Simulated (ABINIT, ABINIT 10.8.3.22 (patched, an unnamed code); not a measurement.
**CsI (Pm-3m): changed settings of a GW run in ABINIT**

Aim: change inputs of a GW run on CsI (Pm-3m) and see what moves.

Calculated with ABINIT 10.8.3.22 (patched build); LDA and many-body steps on it, plane waves.

## Step 1: The starting structure

It takes space group Pm-3m (No. 221, cubic). Conventional cell: a = 4.567 Å, b = 4.567 Å, c = 4.567 Å, α = 90.00°, β = 90.00°, γ = 90.00°. Nearest to Cs lie 8 I at 3.95 Å. I has 8 Cs at 3.95 Å nearest. Farther neighbours and most contacts between anions are not listed.

The cell and positions come from the Crystallography Open Database and are kept as given unless a step says otherwise. Spin-orbit coupling is left out unless a step names it.

## Step 2: Screening, 2×2×2 mesh, 71 bands, screening to 114.3 eV

This step: ABINIT 10.8.3.22 (patched build); RPA screening on LDA, plane waves, norm-conserving pseudopotentials.

The RPA dielectric matrix is built and inverted for each q.

run.abi reads:

```
acell 3*1.0 Angstrom
rprim 
  4.566700000000 0.000000000000 0.000000000000
  0.000000000000 4.566700000000 0.000000000000
  0.000000000000 0.000000000000 4.566700000000
ntypat 2
znucl 55 53
natom 2
typat 1 2
xred 
  0.000000000000 0.000000000000 0.000000000000
  0.500000000000 0.500000000000 0.500000000000
pp_dirpath "pseudos"
pseudos "Cs.upf, I.upf"
ecut 31
ngkpt 2 2 2
nshiftk 1
shiftk 0 0 0
kptopt 1
chksymbreak 0
istwfk *1
occopt 1
irdwfk 1
optdriver 3
nband 71
ecuteps 4.2
inclvkb 2
awtr 1
symchi 1
indata_prefix "in"
outdata_prefix "out"
tmpdata_prefix "tmp"
```

The run is started by

```bash
$ abinit run.abi > log
```

What it wrote:

```text
.Version 10.8.3.22 of ABINIT. v10.8.2 released Aug 2026.

 Symmetries : space group Pm -3 m (#221); Bravais cP (primitive cubic)
[... echo of the input left out ...]
== DATASET  1 ==================================================================
-   mpi_nproc: 1, omp_nthreads: -1 (-1 if OMP is not activated)

--- !DatasetInfo
iteration_state: {dtset: 1, }
dimensions: {natom: 2, nkpt: 4, mband: 71, nsppol: 1, nspinor: 1, nspden: 1, mpw: 5400, }
cutoff_energies: {ecut:  31.0, pawecutdg:  -1.0, }
electrons: {nelect:   1.60000000E+01, charge:   0.00000000E+00, occopt:   1.00000000E+00, tsmear:   1.00000000E-02, }

 SCREENING: Calculation of the susceptibility and dielectric matrices

 Based on a program developped by R.W. Godby, V. Olevano, G. Onida, and L. Reining.
 Incorporated in ABINIT by V. Olevano, G.-M. Rignanese, and M. Torrent.
.Using double precision arithmetic ; gwpc =  8

[... cell and pseudopotentials left out ...]
--------------------------------------------------------------------------------

 ==== K-mesh for the wavefunctions ====
 Number of points in the irreducible wedge :     4
[... list of points left out ...]
 Together with 48 symmetry operations and time-reversal symmetry
 yields     8 points in the full Brillouin Zone.

 ==== Q-mesh for the screening function ====
 Number of points in the irreducible wedge :     4
[... list of points left out ...]
 Together with 48 symmetry operations and time-reversal symmetry
 yields     8 points in the full Brillouin Zone.

 setmesh: FFT mesh size selected  =    30x   30x   30
          total number of points  =        27000

 vcoul_init : cutoff-mode = AUXILIARY_FUNCTION
 q-points for optical limit:   1
     1)      0.000010    0.000020    0.000030

- screening: taking advantage of time-reversal symmetry
- Maximum band index for partially occupied states nbvw = 8
- Remaining bands to be divided among processors   nbcw = 63
- Number of bands treated by each node ~63

 Number of electrons calculated from density =   16.0000; Expected =   16.0000
 average of density, n =  0.024895
 r_s =    2.1245
 omega_plasma =   15.2200 [eV]

 calculating chi0 at frequencies [eV] :
  1    0.000000E+00    0.000000E+00
  2    0.000000E+00    1.521996E+01

--------------------------------------------------------------------------------
  q-point number  1        q = ( 0.000000, 0.000000, 0.000000) [r.l.u.]
--------------------------------------------------------------------------------
[... chi0 elements left out ...]
 For q-point:  0.000010 0.000020 0.000030
  dielectric constant =   4.1961
  dielectric constant without local fields =   5.0159

  Average fulfillment of the sum rule on Im[epsilon] for q-point    1 :     77.36  [%]
[... wings left out ...]
  q-point number  2        q = ( 0.500000, 0.000000, 0.000000) [r.l.u.]
--------------------------------------------------------------------------------
[... chi0 elements left out ...]
  Average fulfillment of the sum rule on Im[epsilon] for q-point    2 :     89.29  [%]

 [... 2 further q-points ...]
```

The job ended after 11 s (1 MPI rank of Arm Neoverse V1, shared host; peak memory 0.23 GiB).

This step gave:

| Property | Result |
| --- | --- |
| ε∞ with local fields, on this mesh, along the program's q direction | 4.196 |
| the same without local fields | 5.016 |
| plasma frequency | 15.22 eV |
| plane waves in the screening matrix | 251 |

Local fields lower ε∞ by 16 %. On a Γ-centred mesh this coarse the value itself is usually too large, while a short band sum pulls it down.

## Step 3: Base

The self-energy is evaluated for the states that the input lists, and the levels follow from it, in one-shot runs by the linearised quasiparticle equation.

This step: G0W0 on LDA, plane waves, norm-conserving pseudopotentials.

run.abi: that of step 2 with these lines changed.

```diff
@@ -23,8 +23,17 @@
 irdwfk 1
-optdriver 3
+optdriver 4
 nband 71
+gwcalctyp 0
+ecutsigx 31
+symsigma 1
+nkptgw 2
+kptgw 
+  0.5000000000 0.5000000000 0.0000000000
+  0.0000000000 0.0000000000 0.0000000000
+bdgw 
+  6 10
+  6 11
 ecuteps 4.2
-inclvkb 2
-awtr 1
-symchi 1
+irdscr 1
+ppmodel 1
 indata_prefix "in"
```

The run is started by

```bash
$ abinit run.abi > log
```

What it wrote:

```text
.Version 10.8.3.22 of ABINIT. v10.8.2 released Aug 2026.

 Symmetries : space group Pm -3 m (#221); Bravais cP (primitive cubic)
[... echo of the input left out ...]
== DATASET  1 ==================================================================
-   mpi_nproc: 1, omp_nthreads: -1 (-1 if OMP is not activated)

--- !DatasetInfo
iteration_state: {dtset: 1, }
dimensions: {natom: 2, nkpt: 4, mband: 71, nsppol: 1, nspinor: 1, nspden: 1, mpw: 5400, }
cutoff_energies: {ecut:  31.0, pawecutdg:  -1.0, }
electrons: {nelect:   1.60000000E+01, charge:   0.00000000E+00, occopt:   1.00000000E+00, tsmear:   1.00000000E-02, }

 SIGMA: Calculation of the GW corrections

 Based on a program developped by R.W. Godby, V. Olevano, G. Onida, and L. Reining.
 Incorporated in ABINIT by V. Olevano, G.-M. Rignanese, and M. Torrent.
.Using double precision arithmetic ; gwpc =  8

[... cell and pseudopotentials left out ...]
--------------------------------------------------------------------------------

 ==== K-mesh for the wavefunctions ====
 Number of points in the irreducible wedge :     4
[... list of points left out ...]
 Together with 48 symmetry operations and time-reversal symmetry
 yields     8 points in the full Brillouin Zone.

 ==== Q-mesh for screening function ====
 Number of points in the irreducible wedge :     4
[... list of points left out ...]
 Together with 48 symmetry operations and time-reversal symmetry
 yields     8 points in the full Brillouin Zone.

 vcoul_init : cutoff-mode = AUXILIARY_FUNCTION
 q-points for optical limit:   1
     1)      0.000010    0.000020    0.000030
 setmesh: FFT mesh size selected  =    45x   45x   45
          total number of points  =        91125

 Number of electrons calculated from density =   16.0000; Expected =   16.0000
 average of density, n =  0.024895
 r_s =    2.1245
 omega_plasma =   15.2200 [eV]

 === KS Band Gaps ===
  >>>> For spin  1
   Minimum direct gap =   3.6119 [eV], located at k-point      :   0.0000  0.0000  0.0000
   Fundamental gap    =   3.5238 [eV], Top of valence bands at :   0.5000  0.5000  0.0000
                                       Bottom of conduction at :   0.0000  0.0000  0.0000
 SIGMA fundamental parameters:
 PLASMON POLE MODEL  1
 number of plane-waves for SigmaX                 5257
 number of plane-waves for SigmaC and W            251
 number of plane-waves for wavefunctions          5257
 number of bands                                    71
 number of independent spin polarizations            1
 number of spinorial components                      1
 number of k-points in IBZ                           4
 number of q-points in IBZ                           4
 number of symmetry operations                      48
 number of k-points in BZ                            8
 number of q-points in BZ                            8
 number of frequencies for dSigma/dE                 9
 frequency step for dSigma/dE [eV]                0.25
 number of omega for Sigma on real axis              0
 max omega for Sigma on real axis  [eV]           0.00
 zcut for avoiding poles [eV]                     0.10

 EPSILON^-1 parameters (SCR file):
 dimension of the eps^-1 matrix on file            251
 dimension of the eps^-1 matrix used               251
 number of plane-waves for wavefunctions          5257
 number of bands                                    71
 number of q-points in IBZ                           4
 number of frequencies                               2
 number of real frequencies                          1
 number of imag frequencies                          1

 matrix elements of self-energy operator (all in [eV])

 Perturbative Calculation

--- !SelfEnergy_ee
iteration_state: {dtset: 1, }
kpoint     : [   0.500,    0.500,    0.000, ]
spin       : 1
KS_gap     :    4.002
QP_gap     :    5.771
Delta_QP_KS:    1.769
data: !SigmaeeData |
     Band     E0 <VxcDFT>   SigX SigC(E0)      Z dSigC/dE  Sig(E)    E-E0       E
        6   0.350 -10.663 -13.698   1.959   0.800  -0.250 -11.524  -0.860  -0.510
        7   0.350 -10.663 -13.698   1.959   0.800  -0.250 -11.524  -0.860  -0.510
        8   1.222 -11.107 -14.121   2.022   0.800  -0.250 -11.901  -0.793   0.428
        9   5.224  -7.252  -2.994  -3.086   0.833  -0.201  -6.276   0.975   6.199
       10   5.954  -7.778  -3.378  -3.080   0.833  -0.201  -6.679   1.099   7.054

--- !SelfEnergy_ee
iteration_state: {dtset: 1, }
kpoint     : [   0.000,    0.000,    0.000, ]
spin       : 1
KS_gap     :    3.612
QP_gap     :    5.452
Delta_QP_KS:    1.840
data: !SigmaeeData |
     Band     E0 <VxcDFT>   SigX SigC(E0)      Z dSigC/dE  Sig(E)    E-E0       E
        6   1.133 -11.097 -14.092   1.998   0.801  -0.249 -11.895  -0.797   0.336
        7   1.133 -11.097 -14.092   1.998   0.801  -0.249 -11.895  -0.797   0.336
        8   1.133 -11.097 -14.092   1.998   0.801  -0.249 -11.895  -0.797   0.336
        9   4.745  -7.332  -2.931  -3.155   0.836  -0.196  -6.290   1.043   5.788
       10   5.209  -7.250  -3.012  -3.063   0.831  -0.203  -6.273   0.977   6.186
       11   5.209  -7.250  -3.012  -3.063   0.831  -0.203  -6.273   0.977   6.186

== END DATASET(S) ==============================================================
================================================================================

 -outvars: echo values of variables after computation  --------
           etotal      0.0000000000E+00
            nband          71
             nkpt           4
          spgroup         221
 [... the other variables as echoed above ...]

 Calculation completed.
```

The job ended after 15 s (1 MPI rank; peak memory 0.24 GiB).

This step gave:

| Quantity | Value |
| --- | --- |
| G0W0 gap on the points computed | 5.36 eV |
| starting gap on the mesh | 3.524 eV |
| k of the valence top | 0.5, 0.5, 0 |
| k of the conduction bottom | 0, 0, 0 |
| Z at the valence top | 0.8 |
| Z at the conduction bottom | 0.836 |
| least direct G0W0 gap on the computed points | 5.452 eV |

The gap on the mesh goes from 3.52 eV to 5.36 eV, a correction of +1.84 eV.

## Step 4: Contour deformation on a plasmon-pole file

run.abi: that of step 3 with these lines changed.

```diff
@@ -25,3 +25,3 @@
 nband 71
-gwcalctyp 0
+gwcalctyp 2
 ecutsigx 31
@@ -37,3 +37,2 @@
 irdscr 1
-ppmodel 1
 indata_prefix "in"
```

The run is started by

```bash
$ abinit run.abi > log
```

What it wrote:

```text
.Version 10.8.3.22 of ABINIT. v10.8.2 released Aug 2026.

 Symmetries : space group Pm -3 m (#221); Bravais cP (primitive cubic)
================================================================================
 Values of the parameters that define the memory need of the present run
     intxc =       0    ionmov =       0      iscf =       7    lmnmax =       8
     lnmax =       8     mgfft =      45  mpssoang =       4    mqgrid =    3001
     natom =       2  nloc_mem =       1    nspden =       1   nspinor =       1
    nsppol =       1      nsym =      48    n1xccc =    2501    ntypat =       2
    occopt =       1   xclevel =       1
-    mband =          71        mffmem =           1         mkmem =           4
       mpw =        5400          nfft =       91125          nkpt =           4
================================================================================
  Rough estimation (10% accuracy) of disk space for files :
================================================================================

--------------------------------------------------------------------------------
------------- Echo of variables that govern the present computation ------------
--------------------------------------------------------------------------------
 -outvars: echo values of preprocessed input variables --------
            acell      1.8897261259E+00  1.8897261259E+00  1.8897261259E+00 Bohr

             bdgw           6      10       6      11
      chksymbreak           0
             ecut      3.10000000E+01 Hartree
          ecuteps      4.20000000E+00 Hartree
         ecutsigx      3.10000000E+01 Hartree
          ecutwfn      3.10000000E+01 Hartree
-          fftalg         112
        gwcalctyp           2
           irdscr           1
[...]
1)      0.000010    0.000020    0.000030
 setmesh: FFT mesh size selected  =    45x   45x   45
          total number of points  =        91125

 Number of electrons calculated from density =   16.0000; Expected =   16.0000
 average of density, n =  0.024895
 r_s =    2.1245
 omega_plasma =   15.2200 [eV]

 === KS Band Gaps ===
  >>>> For spin  1
   Minimum direct gap =   3.6119 [eV], located at k-point      :   0.0000  0.0000  0.0000
   Fundamental gap    =   3.5238 [eV], Top of valence bands at :   0.5000  0.5000  0.0000
                                       Bottom of conduction at :   0.0000  0.0000  0.0000
 SIGMA fundamental parameters:
 CONTOUR DEFORMATION
 number of plane-waves for SigmaX                 5257
 number of plane-waves for SigmaC and W            251
 number of plane-waves for wavefunctions          5257
 number of bands                                    71
 number of independent spin polarizations            1
 number of spinorial components                      1
 number of k-points in IBZ                           4
 number of q-points in IBZ                           4
 number of symmetry operations                      48
 number of k-points in BZ                            8
 number of q-points in BZ                            8
 number of frequencies for dSigma/dE                 9
 frequency step for dSigma/dE [eV]                0.25
 number of omega for Sigma on real axis              0
 max omega for Sigma on real axis  [eV]           0.00
 zcut for avoiding poles [eV]                     0.10

 EPSILON^-1 parameters (SCR file):
 dimension of the eps^-1 matrix on file            251
 dimension of the eps^-1 matrix used               251
 number of plane-waves for wavefunctions          5257
 number of bands                                    71
 number of q-points in IBZ                           4
 number of frequencies                               2
 number of real frequencies                          1
 number of imag frequencies                          1

 matrix elements of self-energy operator (all in [eV])

 Perturbative Calculation

--- !ERROR
message: |
    Fatal error

--- from the log ---
Fatal error
```

Elapsed: 3.1 s, on 1 MPI rank; peak memory 0.19 GiB.

The run stopped with an error after 3.1 s.

The fault put into this input: contour deformation on a plasmon-pole file.

## Step 5: Side by side

Times are wall times on 1 MPI rank of Arm Neoverse V1, shared host, good to a factor of about two. A run's time includes the screening step that it read.

```tsv
run	mesh	bands	screening cutoff (eV)	DFT gap (eV)	gap on the mesh (eV)	direct (eV)	ε∞ used	time
base	2×2×2	71	114.3	3.524	5.360	5.452	4.20	26 s
```

## Step 6: Summary of results

```
base         : 5.360 eV
known limits : not at the basis limit; no spin-orbit coupling; coarse k mesh
```

What this shows: Bands and cutoff are finite, so the gap is not at the basis limit. The miss can reach some tenths of an eV and take either sign; the mesh is an error of its own. In the G0W0 run levels were corrected at 2 k points alone, so a gap called «on the mesh» is the least over those, and an edge elsewhere would be missed. The 2×2×2 mesh is coarse for this cell, which bears on the long-range parts of exchange and screening. The many-body steps are scalar-relativistic: spin-orbit coupling is not in them.

[Paths, hosts, dates, memory and timing lines, banners, echoed tables and standing remarks are left out of the program output.]

[Logs are printed without paths, hosts, clocks, repeated set-up lines and the standing remarks that a program may print on its own settings, such as how far it seeks lower states.]

[Runs of the session that timed out or met a known fault of the program may be left out.]

[Hosts, paths, dates, database ids (printed as entryN), source tags and the programs' standing remarks are cut or masked in the printed files.]

[G0W0 gaps are taken among the corrected bands and points alone; a level outside them can change the order at an edge.]

[Where the unnamed code stands beside ABINIT at settings called matched, ABINIT's density can come from a denser mesh and the files from another edition; pairs whose starting gaps differed by over 0.03 eV were left out, so agreement reads better than it is.]
